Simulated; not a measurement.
# Te2Pd (P-3m1): coupling and resistivity against added charge

Aim: follow the density of states, λ and the resistivity of Te2Pd (P-3m1) as electrons are added or removed on a uniform background. The first relaxation steps of the session are not shown, so no cell shown is the starting entry, unless a step says so.

Calculated with an electronic-structure code; DFT PBEsol, scalar-relativistic, plane waves, PAW; PAW set soft_1.

**Measured values to reproduce.**

“Anomalous charge transport of superconducting CuxPdTe2 under high pressure” (2021, arxiv:2106.05613) reports for PdTe2, by four-point resistivity (pristine single crystal): in-plane resistivity at 300 K (in-plane) 44 μΩ cm.

For PdTe2 (sintered polycrystal), “Electronic transport properties of intermediately coupled superconductors: PdTe2 and Cu0.04PdTe2” (2017, arxiv:1704.07194) gives, by low-temperature specific heat: Sommerfeld coefficient γ (electronic specific heat coefficient per formula unit) 5.84 mJ/(mol K²).

**1. The cell after earlier relaxation steps**

Symmetry: P-3m1, No. 164, trigonal system. Conventional cell: a = 4.047 Å, b = 4.047 Å, c = 5.062 Å, α = 90.00°, β = 90.00°, γ = 120.00°. Nearest to Te lie 3 Pd at 2.70 Å. Nearest to Pd lie 6 Te at 2.70 Å. Farther neighbours and most contacts between anions are not listed.

**2. Relaxing tightly for phonons**

Phonons are second derivatives about the minimum, so the remaining forces must be small: the thresholds are tightened. Earlier relaxation steps are not shown.

Input file input.yaml:

```yaml
crystal:
  lattice:
    - [4.046979675, 0.0, 0.0]
    - [-2.0234898375, 3.5047872072, 0.0]
    - [0.0, 0.0, 5.0620344814]
  atoms:
    - { symbol: Te, position: [0.3333333333, 0.6666666667, 0.2655858515] }
    - { symbol: Te, position: [0.6666666667, 0.3333333333, 0.7344141485] }
    - { symbol: Pd, position: [0.0, 0.0, 0.0] }
kpoints:
  mp_grid: { grid: [9, 9, 6] }
hamiltonian:
  xc: pbesol
  pseudopotentials: { kind: paw, paw: { folder: soft_1 }, xc_functional: pbe }
scf:
  occupations: { method: methfessel_paxton, width: 0.2 }
output:
  forces: true
  stress: true
  eigenvalues: true
relax:
  adjacent_minimum: "off"
  f_tol: 0.001
  max_steps: 60
  cell: { stress_tol: 0.01 }
```

Launch:

```
dft run input.yaml --threads 4 --pin off --max-ram 12288MiB --backend cpu --events-out ev --progress --plain --runs-dir out
```

Numbers of over 12 decimals in the logs are rounded to 6 here.

Output:

```text
[the first part of the log is left out]
  E_paw        = -12929.960321  (= ΣΔE_a)
  E_vpaw       = -1214.777765  (= ΣTr[D̂ρ^β])
  E_aug_tail   = 0.000380  (compensation charges beyond the density's cutoff)
  E_ewald      = -5763.605958
  E_core_change = 1.052148  (= ΣΔE_core)
  E_smearing   = 0.003917  (= −TS)
  E_closure    = -0.000000  (closes the sum)
  Σ components = -20711.010901   (vs F -20711.010901, Δ=0.00e0)
--- Forces (eV/Å), atoms counted from 1 ---
  atom   1  Te     0.00000000     0.00000000    -0.00073156
  atom   2  Te     0.00000000     0.00000000     0.00073156
  atom   3  Pd     0.00000000     0.00000000     0.00000000
  max |Σ_I F_I| component: 2.10e-30 eV/Å
--- Stress (GPa, compression-positive) ---
        0.002678      -0.000000      -0.000000
       -0.000000       0.002678       0.000000
       -0.000000       0.000000       0.003245
  P = ⅓ Tr σ = 0.0029 GPa (0.029 kbar)
--- Band table (eV; the first three rows and the last of 62) ---
  k-point 0: bands = ["-72.0833", "-37.8642", "-37.8642", "-37.7807", "-24.2545", "-24.2545", "-24.2491", "-24.2413", "-24.2250", "-24.2250", "-24.2140", "-24.2140", "-24.2130", "-24.2130", "-0.6398", "2.8646", "6.8378", "7.8867", "7.8867", "9.5873", "9.5873", "10.6740", "12.9163", "12.9163", "13.6216", "13.6216", "14.9585", "15.9107", "18.1313", "19.4108"]
  k-point 1: bands = ["-72.0833", "-37.8642", "-37.8642", "-37.7807", "-24.2532", "-24.2532", "-24.2488", "-24.2415", "-24.2278", "-24.2278", "-24.2135", "-24.2135", "-24.2121", "-24.2121", "-0.4961", "2.3988", "7.3975", "7.9162", "7.9162", "9.5771", "9.5771", "10.7094", "12.5750", "12.5750", "14.0435", "14.0435", "14.2895", "16.1572", "18.5653", "19.1484"]
  k-point 2: bands = ["-72.0833", "-37.8642", "-37.8642", "-37.7808", "-24.2497", "-24.2497", "-24.2483", "-24.2418", "-24.2332", "-24.2332", "-24.2135", "-24.2135", "-24.2101", "-24.2101", "-0.0719", "1.4899", "7.9774", "7.9774", "8.4712", "9.5596", "9.5596", "10.8528", "12.1763", "12.1763", "13.0017", "14.6465", "14.6465", "16.9394", "18.6759", "18.6759"]
  k-point 61: bands = ["-72.0832", "-37.8661", "-37.8661", "-37.7805", "-24.2497", "-24.2497", "-24.2469", "-24.2338", "-24.2330", "-24.2330", "-24.2126", "-24.2124", "-24.2124", "-24.2107", "1.6388", "1.6388", "7.2780", "7.2780", "8.4618", "9.0138", "9.3436", "9.3436", "9.8110", "10.4068", "10.4068", "15.6467", "15.6467", "20.1974", "20.3162", "20.3262"]
--- Relaxed structure (4 steps of the walk, 3 accepted, 1 SCFs on fresh bases) ---
  F+E_penalty+E_count = -20711.01090112 eV   max|allowed force component| = 7.316e-4 eV/Å   (the final SCF, on the basis selected at the relaxed cell)
  cell:  # Å, volume = 71.7748 Å³
    - [4.047198, 0.0, -1.1671288153634818e-19]
    - [-2.023599, 3.504976, 0]
    - [-1.4598655743342272e-19, 0, 5.059789]
  atoms:
    - { symbol: Te, position: [0.333333, 0.666667, 0.265628] }
    - { symbol: Te, position: [0.666667, 0.333333, 0.734372] }
    - { symbol: Pd, position: [0, 0, 0] }
```

Wall time 8.2 s (4 threads of Arm Neoverse V2, shared host); peak memory 0.44 GiB.

Little changed from the start: no atom moved by 0.005 Å and no cell edge by 0.1 %.

This step gave:

| Item | Value |
| --- | --- |
| pressure | 0.002867 GPa |
| volume per atom | 23.92 Å³/atom |
| metallic on mesh | yes |
| gap on the k-mesh | 0 eV |

The largest force is now 7.3e-4 eV/Å and the largest stress component 0.0032 GPa, small enough for phonons.

**3. Coupling and resistivity: q 3×3×2, k 6×6×4, scattering 12×12×8**

Phonons, couplings and the Boltzmann equation in one run.

Input file input.yaml:

```yaml
crystal:
  lattice:
    - [4.0471979233, 0.0, 0.0]
    - [-2.0235989616, 3.5049762157, 0.0]
    - [0.0, 0.0, 5.0597890976]
  atoms:
    - { symbol: Te, position: [0.3333333333, 0.6666666667, 0.2656279497] }
    - { symbol: Te, position: [0.6666666667, 0.3333333333, 0.7343720503] }
    - { symbol: Pd, position: [0.0, 0.0, 0.0] }
kpoints:
  mp_grid: { grid: [6, 6, 4] }
hamiltonian:
  xc: pbesol
  pseudopotentials: { kind: paw, paw: { folder: soft_1 }, xc_functional: pbe }
scf:
  occupations: { method: methfessel_paxton, width: 0.2 }
output:
  eigenvalues: true
phonons:
  method: dfpt
  qmesh: [3, 3, 2]
  temperatures: { t_max: 1000, t_step: 50 }
  qpath:
    path:
      - [[0.0, 0.0, 0.0], [0.5, 0.0, 0.0], [0.33333333, 0.33333333, 0.0], [0.0, 0.0, 0.0], [0.0, 0.0, 0.5], [0.5, 0.0, 0.5], [0.33333333, 0.33333333, 0.5], [0.0, 0.0, 0.5]]
      - [[0.5, 0.0, 0.5], [0.5, 0.0, 0.0]]
      - [[0.33333333, 0.33333333, 0.5], [0.33333333, 0.33333333, 0.0]]
    npoints: 10
  electrical_resistivity:
    mesh: [12, 12, 8]
    temperatures: [20.0, 50.0, 77.0, 100.0, 150.0, 200.0, 300.0, 400.0, 600.0, 800.0]
```

Output:

```text
Warning: phonons: the dynamical matrix that this run interpolates holds no multipole term above the dipole-dipole one, and a site of this crystal is no centre of inversion, so its interpolated transverse optical and acoustic branches and sound speeds can stay off near Gamma, and the density of states and the thermodynamics with them. What a run solves at a wave vector of phonons.qpoints, Gamma apart, where the deck admits one, is free of this, and under fd what a larger phonons.supercell samples
[...]
Crystal: 3 atoms, lattice volume = 71.775 Å³
Basis set: ecut = 420 eV, 1397 PW (Γ), exchange–correlation on 60×60×72 points (8 copies of the dense FFT grid, shifted against one another)
Bands: 30, of which v1, the nominal top of the filled ones, is band 25 counted from 1 (24 counted from 0)
Symmetry: 12 space group operations
k-points: 24 of 144
[...]
SCF iter   1: F=—  HF=-20715.263947 eV  |F-HF|=—  |Δ(HF+E_count)|=         —  Δρ=1.70e-1  dr2=3.27e1  ethr=3.10e-3  ⟨swp⟩=7.5  Hψ=3321  notcnv=0
[...]
SCF iter  12: F=-20710.995433 eV  HF=-20710.995433 eV  |F-HF|=0.00e0  |Δ(HF+E_count)|=  7.28e-12  S|Δr|=    0.00e0  Δρ=6.06e-8  dr2=3.14e-12  ethr=1.00e-12  ⟨swp⟩=9.7  Hψ=3921  notcnv=0
SCF 1 converged in 12 iterations: F = -20710.995433 eV  dr2 = 3.14e-12
[...]
iter 1 solved again at ethr=1.16e-7 eV; its pass at ethr=3.10e-3 eV (dr2=5.79e-5 eV) is discarded
SCF iter   1: F=—  HF=-20710.995438 eV  |F-HF|=—  |Δ(HF+E_count)|=         —  Δρ=8.99e-7  dr2=2.95e-10  ethr=1.16e-7  ⟨swp⟩=3.6  Hψ=5158  notcnv=0
eigensolver tolerance schedule: the retry pair's looser diagonalisation over-reported the residual by 196007.61 of it (diagonalisation noise at an unbounded share of the residual, at the tolerance the schedule requests for it); recorded, not acted on — ethr = c·dr2/N_el stays at c = 1.0e-1
[...]
SCF iter   2: F=—  HF=-20710.995433 eV  |F-HF|=—  |Δ(HF+E_count)|=   5.10e-6  S|Δr|=    0.00e0  Δρ=4.72e-7  dr2=7.95e-11  ethr=1.00e-12  ⟨swp⟩=4.0  Hψ=2166  notcnv=0
[...]
SCF iter   5: F=-20710.995433 eV  HF=-20710.995433 eV  |F-HF|=7.28e-12  |Δ(HF+E_count)|=  3.64e-12  S|Δr|=    0.00e0  Δρ=7.69e-8  dr2=2.54e-12  ethr=1.00e-12  ⟨swp⟩=4.5  Hψ=2091  notcnv=0
SCF 2 converged in 5 iterations: F = -20710.995433 eV  dr2 = 2.54e-12
phonons: the bands overlap, so this run is a metal and interpolates without the dipole-dipole term. If the crystal is really an insulator or semiconductor, its LO-TO splitting is missing
NSCF: frozen V_eff on 24 k-points
WARN: eigensolver did not converge (k=3): 1 band(s) unlocked after 20 sweeps at ethr=1.62e-12 eV (storage-precision floor; scheduled 1.00e-12 eV) (lowest unlocked band 29, counted from 0; max residual 5.53e-6 eV among the unlocked bands, 5.53e-6 eV over every band; other slots of this pass that fall short are told together in one closing line; warning suppressed until the next SCF loop or pass starts)
WARN: eigensolver did not converge in 3 slots of this pass, the one above among them; of largest residual over every band (k=8): 1 band(s) unlocked (lowest unlocked band 29, counted from 0; max residual 3.48e-5 eV among the unlocked bands, 3.48e-5 eV over every band); of lowest unlocked band (k=3): band 29
[...]
DFPT response loops at q = (0, 0, 0) (fractional): preconditioner auto → Kerker (q_TF=auto, 2.569 Å⁻¹) (partly filled bands, converged f_vac=0.006); β = 1.00, the filter's whole step (`scf.mixing.beta` (0.50) is not read by the response loops under this deck's `scf.mixing.preconditioner`; to damp them name `kerker` or `kerker_dos`, under which they read `scf.mixing.beta`, and type it under 1.00, their step now; both keys bind the ground state too); Broyden in place of MSR1
[...]
SCF iter   1: F=—  HF=-20715.263947 eV  |F-HF|=—  |Δ(HF+E_count)|=         —  Δρ=1.70e-1  dr2=3.27e1  ethr=3.10e-3  ⟨swp⟩=7.5  Hψ=3321  notcnv=0
[...]
SCF iter  12: F=-20710.995433 eV  HF=-20710.995433 eV  |F-HF|=7.28e-12  |Δ(HF+E_count)|=  7.28e-12  S|Δr|=    0.00e0  Δρ=6.10e-8  dr2=3.20e-12  ethr=1.00e-12  ⟨swp⟩=3.0  Hψ=1672  notcnv=0
SCF 3 converged in 12 iterations: F = -20710.995433 eV  dr2 = 3.20e-12
[...]
SCF converged after 12 iterations
Stability not checked: this state was not tested for a lower state beside it, because cold or Methfessel-Paxton smearing, or corrected tetrahedra, fill the levels in a way that the test cannot read (fill_not_monotonic; see scf.lower_state_search)
Free energy (F): -20710.995433 eV
[...]
Internal energy: -20710.997008 eV  (E = F + TS)
E sigma→0 (E₀):  -20710.995826 eV
Entropy (-TS):   0.001576 eV (0.525 meV/atom)
Fermi energy:    13.070542 eV
[...]
--- Band table (eV; the first three rows and the last of 24) ---
  k-point 0: bands = [... 21 lower, 10.6854, 12.9147, 12.9147, 13.6231, 13.6231, 14.9523, 15.9095, 18.1334, ... 1 higher]
  k-point 1: bands = [... 21 lower, 10.7697, 12.3530, 12.3530, 13.6555, 14.3587, 14.3587, 16.4916, 18.8844, ... 1 higher]
  k-point 2: bands = [... 21 lower, 11.1104, 12.0161, 12.0161, 12.1428, 14.9411, 14.9411, 17.6521, 18.4269, ... 1 higher]
  k-point 23: bands = [... 21 lower, 9.3528, 9.8256, 10.4159, 10.4159, 15.6459, 15.6459, 20.1968, 20.3172, ... 1 higher]
--- Phonons (Γ-DFPT): 4 representative perturbations + reference (Σ response iterations 18) ---
  ASR residual: 2.882e-5 → 0.000e0 eV/Å²; symmetrization residual: 2.284e-6 eV/Å²
  ASR residual per site (eV/Å²): 2.26e-5 2.26e-5 2.88e-5
  Γ frequencies (cm⁻¹): 0.00 0.00 0.00 64.71 64.71 130.26 170.29 186.33 186.33
--- Phonons (arbitrary-q DFPT): 6 irreducible q on the 3×3×2 mesh ---
  q = [0.0000, 0.0000, 0.0000] (star 1, of the zone-centre solve; hermiticity 4.76e-7, symmetrization 2.11e-10): -0.00 0.00 0.00 64.71 64.71 130.26 170.29 186.33 186.33
  q = [0.0000, 0.0000, -0.5000] (star 1, 4 solved perturbations in 142 linear systems a pass and spin channel, the states on 47 of 144 k-point pairs; hermiticity 3.96e-7, symmetrization 1.17e-9): 42.73 42.73 70.79 108.49 108.49 130.37 169.31 184.27 184.27
  q = [0.0000, 0.3333, 0.0000] (star 6, 6 solved perturbations on 84 of 144 k-point pairs; hermiticity 1.95e-7, symmetrization 1.95e-10): 59.91 60.04 91.91 102.29 109.90 129.54 163.18 177.99 181.50
[...]
sum rule: each row above includes the acoustic sum rule's correction from the zone centre's row sums; it moved no ω² by more than (0.27 cm⁻¹)²
  mesh force constants: q→R imaginary residual 0.00e0; ASR residual 2.882e-5 → 0.000e0 eV/Å²; symmetrization residual 5.329e-15 eV/Å²
  interpolated dispersion: 93 rows × 9 modes
  density of states and harmonic sums: on the 18×18×12 q-mesh, interpolated from the force constants of a 3×3×2 supercell (no non-analytic term)
  largest difference from the sums on the solved wave vectors: F 4.72e-2 eV, S 6.15e-5 and C_V 1.43e-5 eV/K
  zero-point energy: 0.065840 eV/cell   skipped modes (ω ≤ 0): 3   left out of the sums: 8.57e-5 of the cell's modes: C_V's classical limit lies that fraction below 3 k_B per atom; for a crystal, a wire or a layer, F and S can be off by more, and a phonons.interpolated_qmesh denser along its periods is the remedy for the sampling
--- Electrical resistivity: potentials and phonons of a 3×3×2 supercell ---
  scattering by harmonic phonons alone, with no dipole-dipole term; scattering by other electrons, impurities, surfaces and spin disorder is left out, and so is spin–orbit coupling
  the resistivity is that of a variational response, whose dependence on the energy is improved iteratively
  at the Fermi level of each mesh (of a tensor a third of its trace):
           mesh   spin    states/(eV spin)  plasma energy (eV)         λ      λ_tr    ħω_log (meV)
        12×12×8                     0.6880              5.7166    0.4459    0.4657          10.854
          6×6×4                     0.5770              5.0686    0.4082    0.4038          11.007
  resistivity on the deck's mesh, µΩ·cm:
     T (K)       trace/3  mesh converged            xx            yy            zz    lowest order   relaxation time
     20.00     8.5542e-2              no     8.5980e-2     8.5980e-2     8.4666e-2       1.3652e-1         9.0171e-2
     50.00      1.4093e0              no      1.3962e0      1.3962e0      1.4355e0        1.6526e0          1.3893e0
     77.00      3.1871e0              no      3.1417e0      3.1417e0      3.2778e0        3.4672e0          3.0981e0
    100.00      4.7087e0              no      4.6332e0      4.6332e0      4.8596e0        5.0170e0          4.5601e0
    150.00      7.8648e0              no      7.7267e0      7.7267e0      8.1412e0        8.2694e0          7.5970e0
    200.00      1.0879e1              no      1.0682e1      1.0682e1      1.1274e1        1.1414e1          1.0500e1
    300.00      1.6747e1              no      1.6435e1      1.6435e1      1.7370e1        1.7604e1          1.6151e1
    400.00      2.2542e1              no      2.2119e1      2.2119e1      2.3388e1        2.3778e1          2.1731e1
    600.00      3.3975e1              no      3.3331e1      3.3331e1      3.5264e1        3.6095e1          3.2726e1
    800.00      4.5239e1              no      4.4378e1      4.4378e1      4.6961e1        4.8299e1          4.3543e1
  mean free path at 20 K (of a tensor a third of its trace): 1964 nm by what each carries, 1529 by the Fermi surface alone
  Hall coefficient in a weak field at 20 K (a third of the trace): -2.743e-10 m³/C (how far it moves between the two finest meshes is not known); by each state's relaxation time: -2.867e-10 m³/C; by a constant relaxation time: -1.984e-10 m³/C
[...]
the resistivity times a path that all electrons share, by the Fermi surface of the deck's mesh alone (a third of the trace): 1.308e-15 Ω·m²
  not converged in the mesh (λ; λ_tr; the resistivity at 20 K by 48.70 %; the resistivity at 50 K by 81.60 %; the resistivity at 77 K by 84.54 %; the resistivity at 100 K by 79.42 %; the resistivity at 150 K by 74.34 %; the resistivity at 200 K by 71.02 %; the resistivity at 300 K by 64.60 %; the resistivity at 400 K by 62.13 %; the resistivity at 600 K by 58.78 %; the resistivity at 800 K by 57.29 %): between neighb [...]
  vibrations of 18 cells: unjudged by the run; compare a larger repeat
  the changes of the potential over all sites missed a rigid shift's by 0.00 % (the site terms' by 0.02 %)
  at the force constants' own smearing the fine mesh and the k-points of their solves give squared frequencies that differ by 36.7 % of the larger at the most, at (0, 0, 0)
```

Wall time 13 min (4 threads); peak memory 5.4 GiB.

Numbers from this step:

| Property | Result |
| --- | --- |
| zero point energy | 0.06584 eV/cell |
| share of imaginary modes in the plain interpolation between solved wavevectors | 0 |
| highest frequency, solved or plainly interpolated | 186.3 cm⁻¹ |
| Debye temperature (second moment) | 236 K |
| resistivity at 300 K | 16.75 μΩ cm, mean of the axes |
| coupling constant λ | 0.4459 |
| density of states at the Fermi level | 0.688 states/eV a spin and cell |
| log mean phonon energy ħω_log | 10.85 meV |
| transport coupling constant λ_tr | 0.4632, 0.4632, 0.4707 (xx, yy, zz) |
| Drude plasma energy | 5.75, 5.75, 5.649 eV (xx, yy, zz) |
| resistivity times mean free path | 13.26, 13.26, 12.72 × 10⁻¹⁶ Ω m² (xx, yy, zz) |
| second-moment phonon energy ħω₂ | 12.6 meV, from the broadened α²F curve |

Solved on the 3×3×2 mesh alone; all other wavevectors are interpolated. Phonon branches along the path, in cm⁻¹:

```tsv
point	branch 1	branch 2	branch 3	branch 4	branch 5	branch 6	branch 7	branch 8	branch 9
Γ	0	0	0	65	65	130	170	186	186
halfway	43	45	78	96	105	129	166	179	183
M	77	81	95	102	106	133	159	179	180
halfway	77	81	92	96	102	133	161	178	179
K	79	83	83	96	96	134	163	178	178
halfway	46	58	84	100	108	129	165	178	182
Γ	0	0	0	65	65	130	170	186	186
halfway	28	28	49	90	90	131	170	186	186
A	43	43	71	108	108	130	169	184	184
halfway	50	58	66	88	114	130	163	180	182
L	59	65	70	98	115	135	164	177	183
halfway	66	81	90	101	113	134	167	177	182
H	73	101	101	108	108	128	169	180	180
halfway	55	61	67	95	111	131	163	179	182
A	43	43	71	108	108	130	169	184	184
jump to L	59	65	70	98	115	135	164	177	183
halfway	68	73	87	96	111	133	164	177	182
M	77	81	95	102	106	133	159	179	180
jump to H	73	101	101	108	108	128	169	180	180
halfway	76	93	93	102	102	131	166	179	179
K	79	83	83	96	96	134	163	178	178
```

The phonon branches as a text plot (rows in cm⁻¹):

```
    182 |**********   *****************************************
    174 |    **  ********               *****          ****    **
    167 |*****      **************************************  *****
    159 |     ******                                      **
    151 |
    143 |
    135 |      ********                ******  ***     *****   **
    127 |******        ****************      **   *****     ***
    119 |                              **
    111 |    **         *         *****  ****************** *
    104 |   ********  ****       * **      *****    **     ****
     96 |   * *********  **     *    *   ** *  *****   ***** ****
     88 |  * *     * **** *           * *  **            *     *
     80 | ***  ******  *   *   *       *        *       * **  ***
     72 |**    *     *  **  * *   **    **** **  *   ****** **
     64 |*    *       **    **   *  * *******  ** ***  **
     56 |    *          * *     *   ******       ****
     48 |  **                       ***            ***
     41 |   *            * *   * ***                 **
     33 | *               *     *
     25 |  *              *    *
     17 |**                ** *
      9 |**                 * *
      1 |*                  **
         Γ      M   K        Γ    A      L    H      A|L  M|H   K
```

[end of part 1 of 3]

[Logs are printed without paths, hosts, clocks, repeated set-up lines and the standing remarks that a program may print on its own settings, such as how far it seeks lower states.]

[Hosts, paths, dates, database ids (printed as entryN), source tags and the programs' standing remarks are cut or masked in the printed files.]
